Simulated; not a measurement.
# AgBr (Bromargyrite): a band-gap study from PBE to G0W0 at the band limit, part 3 of 3

Aim: a best estimate of the quasiparticle gap of AgBr (Bromargyrite), with each correction and its cost laid out.

Density functionals, hybrids, G0W0, plane waves, PAW. Known limits of the many-body steps: not at the basis limit; d shell near the gap, gap tends to lie low; no spin-orbit coupling; coarse k mesh.

So far. Step 11 (G0W0, 4×4×4 mesh, 309 empty bands, screening to 200 eV …): Against the run with 4×4×4 mesh, 143 empty bands, screening to 120 eV, PAW set soft_1 files, the gap moves by +0.06 eV. Step 12 (G0W0@HSE06, 4×4×4 mesh, 143 empty bands, screening to …): Against the run with 4×4×4 mesh, 143 empty bands, screening to 120 eV, PAW set soft_1 files on PBE, the gap moves by +0.71 eV, while the start moved by +1.36 eV.

In doubt: one-shot GW on d or f shells is unsure (steps 9, 10, 11, 12, 13, 14, 15), so the values of those runs are not to be relied on; masses and optical values from hybrid runs of this build are listed as unsure (steps 12, 15), which bears on the screening that GW takes from such a start.

### 13. G0W0@PBE, 4×4×4 mesh, 143 empty bands, screening to 120 eV, plasmon pole, PAW set soft_1 files

A plasmon pole stands in for the full frequency dependence of the screening; this run shows what that costs in accuracy.

This step: G0W0 on PBE, plane waves, PAW; PAW set soft_1.

Input file input.yaml:

```yaml
crystal:
  lattice:
    - [0.0, 2.88725, 2.88725]
    - [2.88725, 0.0, 2.88725]
    - [2.88725, 2.88725, 0.0]
  atoms:
    - { symbol: Ag, position: [0.0, 0.0, 0.0] }
    - { symbol: Br, position: [0.5, 0.5, 0.5] }
kpoints:
  mp_grid: { grid: [4, 4, 4] }
hamiltonian:
  xc: pbe
  pseudopotentials: { kind: paw, paw: { folder: soft_1 } }
scf:
  occupations: { method: fixed }
gw:
  n_empty_bands: 143
  ecut_chi: 120
  qp_bands: [v2, c2]
  qp_kpoints: band_edges
  screening: { model: godby_needs }
```

On the command line:

```bash
dft run input.yaml --threads 3 --pin off --max-ram 92160MiB --backend cuda --events-out ev --progress --plain --runs-dir out --devices 1 --max-vram 13GiB
```

Numbers of over 12 decimals in the logs are rounded to 6 here.

The log of the run:

```text
GPUs: using 1 of 1 available (devices: 1).
[...]
GPU FFT provider: cuFFT
GPU libraries: cuBLAS 13.8.2, cuFFT 12.4.0, cuSOLVER 12.3.4
Crystal: 2 atoms, lattice volume = 48.137 Å³
Basis set: ecut = 420 eV, 941 PW (Γ)
Bands: 17, of which v1, the nominal top of the filled ones, is band 13 counted from 1 (12 counted from 0)
Symmetry: 48 space group operations
[...]
k-points: 8 of 64
[...]
1    15     15.0484    -6.9107    -4.6784   -11.9056  0.8132    15.3656    15.3650  root
[...]
6    12      5.5549   -35.3165     5.7520   -28.5441  0.7708     4.5246     4.5346  root
     6    13      5.6457   -35.4782     5.7885   -28.7043  0.7681     4.6512     4.6603  root
     6    14      9.5228    -7.7801    -4.1582   -12.2809  0.8207     9.8660     9.8654  root
     6    15     14.9788    -8.6624    -3.9070   -12.7398  0.8229    15.1493    15.1492  root
[key lines of the parts left out:]
SCF converged after 8 iterations
Free energy (F): -10374.410102 eV
Fermi energy:    7.895365 eV
```

Run time: 10 s. Hardware: 1 × NVIDIA H100 80GB HBM3 (shared by 6 runs) with 3 threads of AMD EPYC 7R13 (Zen 3), shared host; peak memory 1.1 GiB.

Numbers from this step:

* bands summed: 156
* plasmon-pole fit frequency: 27.29 eV
* RPA ε∞ on this mesh (eigenvalues): 6.673, 6.673, 6.673
* plane waves in the screening matrix: 137
* G0W0 gap on the mesh: 1.671 eV
* k of the valence top: 0, 0, -0.5
* k of the conduction bottom: 0, 0, 0
* starting gap on the mesh: 0.6701 eV
* least direct G0W0 gap on the computed points: 3.710 eV

Against the run with 4×4×4 mesh, 143 empty bands, screening to 120 eV, PAW set soft_1 files, the gap moves by +0.010 eV.

### 14. G0W0@PBE, 4×4×4 mesh, 143 empty bands, screening to 120 eV, hard PAW files

Other atomic data (hard PAW) test the pseudisation: the cutoff goes from 420 to 680 eV and the valence electrons from 26 to 36, which opens shells that were frozen.

This step: G0W0 on PBE, plane waves, PAW.

input.yaml, the sections that differ from step 13:

```yaml
hamiltonian:
  xc: pbe
  pseudopotentials: { kind: paw, source: dft }
gw:
  n_empty_bands: 143
  ecut_chi: 120
  qp_bands: [v2, c2]
  qp_kpoints: band_edges
  screening: { model: contour_deformation }
# crystal, kpoints, scf: as in step 13
```

The log of the run:

```text
GPUs: using 1 of 1 available (devices: 1).
[...]
GPU FFT provider: cuFFT
GPU libraries: cuBLAS 13.8.2, cuFFT 12.4.0, cuSOLVER 12.3.4
Crystal: 2 atoms, lattice volume = 48.137 Å³
Basis set: ecut = 680 eV, 1917 PW (Γ)
Bands: 22, of which v1, the nominal top of the filled ones, is band 18 counted from 1 (17 counted from 0)
Symmetry: 48 space group operations
[...]
k-points: 8 of 64
[...]
1    20     17.1658    -6.9043    -4.7440   -11.8978  0.7761    17.4166    17.4152  root
[...]
6    17      7.6665   -35.3018     5.7184   -28.5297  0.7204     6.5797     6.6129  root
     6    18      7.7575   -35.4587     5.7761   -28.6873  0.7131     6.7295     6.7623  root
     6    19     11.6434    -7.7805    -4.2184   -12.2811  0.7996    11.9266    11.9256  root
     6    20     17.0954    -8.6542    -3.8990   -12.7319  0.7944    17.2747    17.2742  root
[key lines of the parts left out:]
SCF converged after 7 iterations
Free energy (F): -13743.138268 eV
Fermi energy:    10.009201 eV
```

Elapsed: 11 s, on 1 × NVIDIA H100 80GB HBM3 (shared by 6 runs) with 3 threads; peak memory 1.1 GiB; 13 s of CPU time.

Numbers from this step:

```yaml
bands_summed: 161
rpa_eps_infinity_on_this_mesh_eigenvalues: 6.665, 6.665, 6.665
plane_waves_in_the_screening_matrix: 137
g0w0_gap_on_the_mesh: 1.687 eV
k_of_the_valence_top: 0, 0, -0.5
k_of_the_conduction_bottom: 0, 0, 0
starting_gap_on_the_mesh: 0.6742 eV
least_direct_g0w0_gap_on_the_computed_points: 3.598 eV
```

Against the run with 4×4×4 mesh, 143 empty bands, screening to 120 eV, PAW set soft_1 files, the gap moves by +0.03 eV.

### 15. G0W0@PBE0, 4×4×4 mesh, 143 empty bands, screening to 120 eV, PAW set soft_1 files

This step: G0W0 on PBE0, plane waves, PAW; PAW set soft_1.

Edit input.yaml of step 14 so:

```diff
@@ -11,4 +11,4 @@
 hamiltonian:
-  xc: pbe
-  pseudopotentials: { kind: paw, source: dft }
+  xc: pbe0
+  pseudopotentials: { kind: paw, paw: { folder: soft_1 } }
 scf:
```

The log of the run:

```text
GPUs: using 1 of 1 available (devices: 1).
[...]
GPU FFT provider: cuFFT
GPU libraries: cuBLAS 13.8.2, cuFFT 12.4.0, cuSOLVER 12.3.4
Crystal: 2 atoms, lattice volume = 48.137 Å³
Basis set: ecut = 420 eV, 941 PW (Γ)
Bands: 17, of which v1, the nominal top of the filled ones, is band 13 counted from 1 (12 counted from 0)
Symmetry: 48 space group operations
[...]
k-points: 8 of 64
[...]
1    14     11.5260    -8.6853    -3.7836   -12.4033  0.8368    11.4604    11.4604  root
     1    15     15.9517    -6.6572    -4.2442   -10.7726  0.8202    15.8231    15.8228  root
[...]
6    12      3.8744   -19.0341     2.4170   -16.4279  0.7946     3.6848     3.6852  root
     6    13      3.8744   -19.0341     2.4170   -16.4279  0.7946     3.6848     3.6852  root
     6    14     10.3896    -7.4154    -3.9614   -11.2894  0.8411    10.3022    10.3022  root
     6    15     15.6076    -8.0427    -3.5663   -11.5364  0.8382    15.5350    15.5349  root
[key lines of the parts left out:]
Free energy (F): -10379.102360 eV
Fermi energy:    6.606473 eV
```

It took 26 s on 1 × NVIDIA H100 80GB HBM3 (shared by 6 runs) with 3 threads; peak memory 1.1 GiB.

Numbers from this step:

```
bands summed                                 : 156
RPA ε∞ on this mesh (eigenvalues)            : 4.266, 4.266, 4.266
plane waves in the screening matrix          : 137
G0W0 gap on the mesh                         : 2.588 eV
k of the valence top                         : 0, 0, -0.5
k of the conduction bottom                   : 0, 0, 0
starting gap on the mesh                     : 2.711 eV
least direct G0W0 gap on the computed points : 4.554 eV
```

Against the run with 4×4×4 mesh, 143 empty bands, screening to 120 eV, PAW set soft_1 files on HSE06, the gap moves by +0.22 eV, while the start moved by +0.68 eV.

### 16. The ladder

Times are wall times on 1 × NVIDIA H100 80GB HBM3 (shared by 6 runs) with 3 threads of AMD EPYC 7R13 (Zen 3), shared host, good to a factor of about two. G0W0 rows are gaps on the mesh, lowered by the amount that the mesh misses the start's edges, a rough step that assumes the same correction there.

```
                                   level  gap (eV)  least direct gap (eV)   time
                                     PBE      0.68                   2.55  7.8 s
                                     LDA      0.38                   2.25   10 s
                                 PBE+SOC      0.59                   2.37  5.8 s
                                   HSE06      2.03                   3.79  7.7 s
                                    PBE0      2.71                   4.48   15 s
                                DDH-PBE0      2.00                   3.80   16 s
               G0W0@PBE (50 empty bands)      1.54                      -  5.8 s
              G0W0@PBE (143 empty bands)      1.66                      -  6.7 s
              G0W0@PBE (309 empty bands)      1.73                      -  9.2 s
            G0W0@HSE06 (143 empty bands)      2.37                      -   20 s
G0W0@PBE (143 empty bands, plasmon pole)      1.67                      -   10 s
    G0W0@PBE (143 empty bands, hard PAW)      1.69                      -   11 s
             G0W0@PBE0 (143 empty bands)      2.59                      -   26 s
```

### 17. Adding up the best estimate

| term | eV | running total (eV) |
| --- | --- | --- |
| G0W0 on the mesh, top rung | 1.726 | 1.726 |
| to the limit, by a line in one over the bands through the two top rungs | +0.060 | 1.786 |
| spin-orbit change, from PBE | −0.085 | 1.701 |

Changes that are not added in, each against a run with equal bands and cutoff:

```csv
change,eV
start HSE06,+0.71
plasmon pole in place of full frequency,+0.01
hard PAW files,+0.03
start PBE0,+0.93
```

### 18. Outcome

- PBE gap: 0.68 eV, indirect
- HSE06: 2.03 eV
- PBE0: 2.71 eV
- DDH-PBE0: 2.00 eV
- G0W0, top rung on the mesh: 1.73 eV
- best estimate, G0W0@PBE with spin-orbit change: 1.70 eV
- GW settings of the top rung: 4×4×4 mesh, 309 empty bands, screening to 200 eV, PAW set soft_1 files
- known limits: one-shot GW, static lattice; one k mesh, untested; d shell near the gap, gap tends to lie low; coarse k mesh

In words: The best estimate for G0W0@PBE is 1.70 eV, indirect by PBE+SOC, against 0.59 eV at the start (both with spin-orbit coupling). The pair of rungs below gives a limit −0.04 eV away. Of the changes left open the largest, +0.93 eV, comes from starting at PBE0. Among the functionals DDH-PBE0 comes nearest: +0.21 eV from the estimate without its spin-orbit term (1.79 eV). HSE06 is about as near. That ranking leans on the start chosen for G0W0. The RPA ε∞ on the GW mesh averages 6.7 against 6.1 from perturbation theory, which takes a denser mesh of its own: the GW mesh overstates the screening, which tends to leave the correction low. All runs took 2.9 min, 52 % of it in G0W0. The 4×4×4 mesh is coarse for this cell (its supercell is 16 Å along the shortest edge). The RPA ε∞ on it, from the PBE start, is 6.66; such meshes misread the long-range screening, most where the gap is narrow. A d shell, filled or nearly so, lies near the gap. One-shot GW converges very slowly in bands there, not always from below, and on a semilocal start the gap tends to come out low; starts rich in exact exchange can overshoot instead.

[Paths, hosts, dates, memory and timing lines, banners, echoed tables and standing remarks are left out of the program output.]

[Logs are printed without paths, hosts, clocks, repeated set-up lines and the standing remarks that a program may print on its own settings, such as how far it seeks lower states.]

[Runs of the session that timed out or met a known fault of the program may be left out.]

[Cells called generated may have been cut or substituted from an entry of the Crystallography Open Database or the Materials Project.]

[Hosts, paths, dates, database ids (printed as entryN), source tags and the programs' standing remarks are cut or masked in the printed files.]
